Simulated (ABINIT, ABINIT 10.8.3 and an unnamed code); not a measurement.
**Do two plane-wave codes agree on NaF (Villiaumite)?**

Aim: repeat a many-body step on NaF (Villiaumite) in a second program.

Method: PBE and many-body steps on it, plane waves, in ABINIT 10.8.3 and the unnamed code.

The database entry behind the starting cell differs from later determinations by our own check (0.1 to 0.3 % short, probably kX units), so it need not match the best structure at ambient conditions.

## Step 1: The structure

It takes space group Fm-3m (No. 225, cubic). The conventional cell has a = 4.620 Å, b = 4.620 Å, c = 4.620 Å, α = 90.00°, β = 90.00°, γ = 90.00°. Nearest to Na lie 6 F at 2.31 Å. Nearest to F lie 6 Na at 2.31 Å. Farther neighbours and most contacts between anions are not listed.

The cell and positions come from the Crystallography Open Database and are kept as given unless a step says otherwise.

## Step 2: Empty states on the mesh, 6×6×6 mesh, 463 bands

This step: ABINIT 10.8.3; DFT, PBE, plane waves, norm-conserving pseudopotentials.

The sums over transitions need many empty states on a uniform mesh; this step solves for them.

Input file run.abi:

```
acell 3*1.0 Angstrom
rprim 
  0.000000000000 2.310000000000 2.310000000000
  2.310000000000 0.000000000000 2.310000000000
  2.310000000000 2.310000000000 0.000000000000
ntypat 2
znucl 11 9
natom 2
typat 1 2
xred 
  0.000000000000 0.000000000000 0.000000000000
  0.500000000000 0.500000000000 0.500000000000
pp_dirpath "pseudos"
pseudos "Na.upf, F.upf"
ecut 38
ngkpt 6 6 6
nshiftk 1
shiftk 0 0 0
kptopt 1
chksymbreak 0
irdden 1
istwfk *1
nband 463
prtvol 0
optdriver 6
gwr_task "HDIAGO"
paral_kgb 0
occopt 1
indata_prefix "in"
outdata_prefix "out"
tmpdata_prefix "tmp"
```

Run with:

```
OMP_NUM_THREADS=1 mpirun -n 4 abinit run.abi > log
```

The log of the run:

```text
.Version 10.8.3 of ABINIT. v10.8.2 released Aug 2026.

 Symmetries : space group Fm -3 m (#225); Bravais cF (face-center cubic)
[... echo of the input left out ...]
== DATASET  1 ==================================================================
-   mpi_nproc: 4, omp_nthreads: 1 (-1 if OMP is not activated)

--- !DatasetInfo
iteration_state: {dtset: 1, }
dimensions: {natom: 2, nkpt: 16, mband: 463, nsppol: 1, nspinor: 1, nspden: 1, mpw: 1874, }
cutoff_energies: {ecut:  38.0, pawecutdg:  -1.0, }
[...]
Direct band gap semiconductor
 Fundamental gap:     6.390 (eV)
   VBM:    -1.330 (eV) at k: [ 0.0000E+00,  0.0000E+00,  0.0000E+00]
   CBM:     5.060 (eV) at k: [ 0.0000E+00,  0.0000E+00,  0.0000E+00]
 Direct gap:         6.390 (eV) at k: [ 0.0000E+00,  0.0000E+00,  0.0000E+00]

== END DATASET(S) ==============================================================
================================================================================

 -outvars: echo values of variables after computation  --------
           etotal      0.0000000000E+00
            nband         463
             nkpt          16
          spgroup         225
 [... the other variables as echoed above ...]

 Calculation completed.
```

Elapsed: 19 s, on 4 MPI ranks of Intel Xeon Platinum 8488C (Sapphire Rapids), shared host; peak memory 1.1 GiB.

Numbers from this step:

- gap: 6.390 eV
- k of the valence top: 0, 0, 0
- k of the conduction bottom: 0, 0, 0
- least direct gap: 6.390 eV
- k points computed: 16
- lowest point of the top converged band, above the valence top: 391.3185 eV

On this mesh the gap is 6.390 eV.

The density comes from a self-consistent run that is not shown.

## Step 3: Screening, 6×6×6 mesh, 190 bands, screening to 283 eV

The RPA dielectric matrix is built and inverted for each q.

This step: RPA screening on PBE, plane waves, norm-conserving pseudopotentials.

run.abi: that of step 2 with these lines changed.

```diff
@@ -20,10 +20,11 @@
 chksymbreak 0
-irdden 1
 istwfk *1
-nband 463
-prtvol 0
-optdriver 6
-gwr_task "HDIAGO"
-paral_kgb 0
 occopt 1
+irdwfk 1
+optdriver 3
+nband 190
+ecuteps 10.4
+inclvkb 2
+awtr 1
+symchi 1
 indata_prefix "in"
```

The log of the run:

```text
.Version 10.8.3 of ABINIT. v10.8.2 released Aug 2026.

 Symmetries : space group Fm -3 m (#225); Bravais cF (face-center cubic)
[... echo of the input left out ...]
== DATASET  1 ==================================================================
-   mpi_nproc: 4, omp_nthreads: 1 (-1 if OMP is not activated)

--- !DatasetInfo
iteration_state: {dtset: 1, }
dimensions: {natom: 2, nkpt: 16, mband: 190, nsppol: 1, nspinor: 1, nspden: 1, mpw: 1874, }
cutoff_energies: {ecut:  38.0, pawecutdg:  -1.0, }
electrons: {nelect:   1.60000000E+01, charge:   0.00000000E+00, occopt:   1.00000000E+00, tsmear:   1.00000000E-02, }

 SCREENING: Calculation of the susceptibility and dielectric matrices

 Based on a program developped by R.W. Godby, V. Olevano, G. Onida, and L. Reining.
 Incorporated in ABINIT by V. Olevano, G.-M. Rignanese, and M. Torrent.
.Using double precision arithmetic ; gwpc =  8

[... cell and pseudopotentials left out ...]
--------------------------------------------------------------------------------

 ==== K-mesh for the wavefunctions ====
 Number of points in the irreducible wedge :    16
[... list of points left out ...]
 Together with 48 symmetry operations and time-reversal symmetry
 yields   216 points in the full Brillouin Zone.

 ==== Q-mesh for the screening function ====
 Number of points in the irreducible wedge :    16
[... list of points left out ...]
 Together with 48 symmetry operations and time-reversal symmetry
 yields   216 points in the full Brillouin Zone.

 setmesh: FFT mesh size selected  =    25x   25x   25
          total number of points  =        15625

 vcoul_init : cutoff-mode = AUXILIARY_FUNCTION
 q-points for optical limit:   1
     1)      0.000010    0.000020    0.000030

- screening: taking advantage of time-reversal symmetry
- Maximum band index for partially occupied states nbvw = 8
- Remaining bands to be divided among processors   nbcw = 182
- Number of bands treated by each node ~45

 Number of electrons calculated from density =   16.0000; Expected =   16.0000
 average of density, n =  0.096174
 r_s =    1.3540
 omega_plasma =   29.9147 [eV]

 calculating chi0 at frequencies [eV] :
  1    0.000000E+00    0.000000E+00
  2    0.000000E+00    2.991468E+01

--------------------------------------------------------------------------------
  q-point number  1        q = ( 0.000000, 0.000000, 0.000000) [r.l.u.]
--------------------------------------------------------------------------------
[... chi0 elements left out ...]
 For q-point:  0.000010 0.000020 0.000030
  dielectric constant =   1.7986
  dielectric constant without local fields =   1.9010

  Average fulfillment of the sum rule on Im[epsilon] for q-point    1 :     83.19  [%]
[... wings left out ...]
  q-point number  2        q = ( 0.166667, 0.000000, 0.000000) [r.l.u.]
--------------------------------------------------------------------------------
[... chi0 elements left out ...]
  Average fulfillment of the sum rule on Im[epsilon] for q-point    2 :     94.18  [%]

 [... 14 further q-points ...]
```

The job ended after 2.5 min (4 MPI ranks; peak memory 1.4 GiB; 9.9 min of CPU time).

Numbers from this step:

- ε∞ with local fields, on this mesh, along the program's q direction: 1.799
- the same without local fields: 1.901
- plasma frequency: 29.91 eV
- plane waves in the screening matrix: 283

Local fields lower ε∞ by 5 %.

## Step 4: ABINIT, norm-conserving, Godby-Needs plasmon pole

The self-energy is evaluated for the states that the input lists, and the levels follow from it, in one-shot runs by the linearised quasiparticle equation.

This step: G0W0 on PBE, plane waves, norm-conserving pseudopotentials.

run.abi: that of step 3 with these lines changed.

```diff
@@ -23,8 +23,15 @@
 irdwfk 1
-optdriver 3
+optdriver 4
 nband 190
+gwcalctyp 0
+ecutsigx 38
+symsigma 1
+nkptgw 1
+kptgw 
+  0.0000000000 0.0000000000 0.0000000000
+bdgw 
+  6 12
 ecuteps 10.4
-inclvkb 2
-awtr 1
-symchi 1
+irdscr 1
+ppmodel 1
 indata_prefix "in"
```

The log of the run:

```text
.Version 10.8.3 of ABINIT. v10.8.2 released Aug 2026.

 Symmetries : space group Fm -3 m (#225); Bravais cF (face-center cubic)
[... echo of the input left out ...]
== DATASET  1 ==================================================================
-   mpi_nproc: 4, omp_nthreads: 1 (-1 if OMP is not activated)

--- !DatasetInfo
iteration_state: {dtset: 1, }
dimensions: {natom: 2, nkpt: 16, mband: 190, nsppol: 1, nspinor: 1, nspden: 1, mpw: 1874, }
cutoff_energies: {ecut:  38.0, pawecutdg:  -1.0, }
electrons: {nelect:   1.60000000E+01, charge:   0.00000000E+00, occopt:   1.00000000E+00, tsmear:   1.00000000E-02, }

 SIGMA: Calculation of the GW corrections

 Based on a program developped by R.W. Godby, V. Olevano, G. Onida, and L. Reining.
 Incorporated in ABINIT by V. Olevano, G.-M. Rignanese, and M. Torrent.
.Using double precision arithmetic ; gwpc =  8

[... cell and pseudopotentials left out ...]
--------------------------------------------------------------------------------

 ==== K-mesh for the wavefunctions ====
 Number of points in the irreducible wedge :    16
[... list of points left out ...]
 Together with 48 symmetry operations and time-reversal symmetry
 yields   216 points in the full Brillouin Zone.

 ==== Q-mesh for screening function ====
 Number of points in the irreducible wedge :    16
[... list of points left out ...]
 Together with 48 symmetry operations and time-reversal symmetry
 yields   216 points in the full Brillouin Zone.

 vcoul_init : cutoff-mode = AUXILIARY_FUNCTION
 q-points for optical limit:   1
     1)      0.000010    0.000020    0.000030
 setmesh: FFT mesh size selected  =    36x   36x   36
          total number of points  =        46656

 Number of electrons calculated from density =   16.0000; Expected =   16.0000
 average of density, n =  0.096174
 r_s =    1.3540
 omega_plasma =   29.9147 [eV]

 === KS Band Gaps ===
  >>>> For spin  1
   Minimum direct gap =   6.3895 [eV], located at k-point      :   0.0000  0.0000  0.0000
   Fundamental gap    =   6.3895 [eV], Top of valence bands at :   0.0000  0.0000  0.0000
                                       Bottom of conduction at :   0.0000  0.0000  0.0000
 SIGMA fundamental parameters:
 PLASMON POLE MODEL  1
 number of plane-waves for SigmaX                 1837
 number of plane-waves for SigmaC and W            283
 number of plane-waves for wavefunctions          1837
 number of bands                                   190
 number of independent spin polarizations            1
 number of spinorial components                      1
 number of k-points in IBZ                          16
 number of q-points in IBZ                          16
 number of symmetry operations                      48
 number of k-points in BZ                          216
 number of q-points in BZ                          216
 number of frequencies for dSigma/dE                 9
 frequency step for dSigma/dE [eV]                0.25
 number of omega for Sigma on real axis              0
 max omega for Sigma on real axis  [eV]           0.00
 zcut for avoiding poles [eV]                     0.10

 EPSILON^-1 parameters (SCR file):
 dimension of the eps^-1 matrix on file            283
 dimension of the eps^-1 matrix used               283
 number of plane-waves for wavefunctions          1837
 number of bands                                   190
 number of q-points in IBZ                          16
 number of frequencies                               2
 number of real frequencies                          1
 number of imag frequencies                          1

 matrix elements of self-energy operator (all in [eV])

 Perturbative Calculation

--- !SelfEnergy_ee
iteration_state: {dtset: 1, }
kpoint     : [   0.000,    0.000,    0.000, ]
spin       : 1
KS_gap     :    6.390
QP_gap     :   10.637
Delta_QP_KS:    4.248
data: !SigmaeeData |
     Band     E0 <VxcDFT>   SigX SigC(E0)      Z dSigC/dE  Sig(E)    E-E0       E
        6  -1.330 -22.508 -30.235   4.215   0.823  -0.215 -25.397  -2.889  -4.219
        7  -1.330 -22.508 -30.235   4.215   0.823  -0.215 -25.397  -2.889  -4.219
        8  -1.330 -22.508 -30.235   4.215   0.823  -0.215 -25.397  -2.889  -4.219
        9   5.060  -9.465  -5.324  -2.639   0.904  -0.106  -8.107   1.359   6.419
       10  17.827  -7.169  -2.170  -3.234   0.902  -0.108  -5.576   1.593  19.420
       11  17.827  -7.169  -2.170  -3.234   0.902  -0.108  -5.576   1.593  19.420
       12  17.827  -7.169  -2.170  -3.234   0.902  -0.108  -5.576   1.593  19.420

== END DATASET(S) ==============================================================
================================================================================

 -outvars: echo values of variables after computation  --------
           etotal      0.0000000000E+00
            nband         190
             nkpt          16
          spgroup         225
 [... the other variables as echoed above ...]

 Calculation completed.
```

It took 18 s on 4 MPI ranks; peak memory 1.5 GiB; 73 s of CPU time.

This step gave:

```yaml
g0w0_gap_on_the_points_computed: 10.64 eV
starting_gap_on_the_mesh: 6.390 eV
k_of_the_valence_top: 0, 0, 0
k_of_the_conduction_bottom: 0, 0, 0
z_at_the_valence_top: 0.823
z_at_the_conduction_bottom: 0.904
least_direct_g0w0_gap_on_the_computed_points: 10.64 eV
```

The gap on the mesh goes from 6.39 eV to 10.64 eV, a correction of +4.25 eV.

## Step 5: Screening, 6×6×6 mesh, 190 bands, screening to 283 eV

This step: RPA screening on PBE, plane waves, norm-conserving pseudopotentials.

run.abi: that of step 4 with these lines changed.

```diff
@@ -23,15 +23,14 @@
 irdwfk 1
-optdriver 4
+optdriver 3
 nband 190
-gwcalctyp 0
-ecutsigx 38
-symsigma 1
-nkptgw 1
-kptgw 
-  0.0000000000 0.0000000000 0.0000000000
-bdgw 
-  6 12
 ecuteps 10.4
-irdscr 1
-ppmodel 1
+inclvkb 2
+awtr 1
+symchi 1
+gwcalctyp 2
+nfreqre 16
+freqremax 40 eV
+nfreqim 8
+spmeth 1
+nomegasf 120
 indata_prefix "in"
```

The log of the run:

```text
.Version 10.8.3 of ABINIT. v10.8.2 released Aug 2026.

 Symmetries : space group Fm -3 m (#225); Bravais cF (face-center cubic)
[... echo of the input left out ...]
== DATASET  1 ==================================================================
-   mpi_nproc: 4, omp_nthreads: 1 (-1 if OMP is not activated)

--- !DatasetInfo
iteration_state: {dtset: 1, }
dimensions: {natom: 2, nkpt: 16, mband: 190, nsppol: 1, nspinor: 1, nspden: 1, mpw: 1874, }
cutoff_energies: {ecut:  38.0, pawecutdg:  -1.0, }
electrons: {nelect:   1.60000000E+01, charge:   0.00000000E+00, occopt:   1.00000000E+00, tsmear:   1.00000000E-02, }

 SCREENING: Calculation of the susceptibility and dielectric matrices

 Based on a program developped by R.W. Godby, V. Olevano, G. Onida, and L. Reining.
 Incorporated in ABINIT by V. Olevano, G.-M. Rignanese, and M. Torrent.
.Using double precision arithmetic ; gwpc =  8

[... cell and pseudopotentials left out ...]
--------------------------------------------------------------------------------

 ==== K-mesh for the wavefunctions ====
 Number of points in the irreducible wedge :    16
[... list of points left out ...]
 Together with 48 symmetry operations and time-reversal symmetry
 yields   216 points in the full Brillouin Zone.

 ==== Q-mesh for the screening function ====
 Number of points in the irreducible wedge :    16
[... list of points left out ...]
 Together with 48 symmetry operations and time-reversal symmetry
 yields   216 points in the full Brillouin Zone.

 setmesh: FFT mesh size selected  =    25x   25x   25
          total number of points  =        15625

 vcoul_init : cutoff-mode = AUXILIARY_FUNCTION
 q-points for optical limit:   1
     1)      0.000010    0.000020    0.000030

- screening: taking advantage of time-reversal symmetry
- Maximum band index for partially occupied states nbvw = 8
- Remaining bands to be divided among processors   nbcw = 182
- Number of bands treated by each node ~45

 Number of electrons calculated from density =   16.0000; Expected =   16.0000
 average of density, n =  0.096174
 r_s =    1.3540
 omega_plasma =   29.9147 [eV]

 calculating chi0 at frequencies [eV] :
  1    0.000000E+00    0.000000E+00
  2    2.666667E+00    0.000000E+00
  3    5.333333E+00    0.000000E+00
[...]
23    0.000000E+00    7.618748E+01
 24    0.000000E+00    1.072728E+02

--------------------------------------------------------------------------------
  q-point number  1        q = ( 0.000000, 0.000000, 0.000000) [r.l.u.]
--------------------------------------------------------------------------------
[... chi0 elements left out ...]
  [... further frequencies ...]

 No. of calculated frequencies >  15, stop printing
 For q-point:  0.000010 0.000020 0.000030
  dielectric constant =   1.8073
  dielectric constant without local fields =   1.9109

  Average fulfillment of the sum rule on Im[epsilon] for q-point    1 :     83.20  [%]
[... wings left out ...]
  q-point number  2        q = ( 0.166667, 0.000000, 0.000000) [r.l.u.]
--------------------------------------------------------------------------------
[... chi0 elements left out ...]
  [... further frequencies ...]

 No. of calculated frequencies >  15, stop printing
  Average fulfillment of the sum rule on Im[epsilon] for q-point    2 :     94.18  [%]

 [... 14 further q-points ...]
```

Wall time 8.1 min (4 MPI ranks); peak memory 1.7 GiB.

Numbers from this step:

```yaml
eps_infinity_with_local_fields_on_this_mesh_along_the_program_s_q_direction: 1.807
the_same_without_local_fields: 1.911
plasma_frequency: 29.91 eV
plane_waves_in_the_screening_matrix: 283
```

(Part 1 of 2 ends here.)

[Paths, hosts, dates, memory and timing lines, banners, echoed tables and standing remarks are left out of the program output.]

[Logs are printed without paths, hosts, clocks, repeated set-up lines and the standing remarks that a program may print on its own settings, such as how far it seeks lower states.]

[Runs of the session that timed out or met a known fault of the program may be left out.]

[Hosts, paths, dates, database ids (printed as entryN), source tags and the programs' standing remarks are cut or masked in the printed files.]

[G0W0 gaps are taken among the corrected bands and points alone; a level outside them can change the order at an edge.]

[Where the unnamed code stands beside ABINIT at settings called matched, ABINIT's density can come from a denser mesh and the files from another edition; pairs whose starting gaps differed by over 0.03 eV were left out, so agreement reads better than it is.]
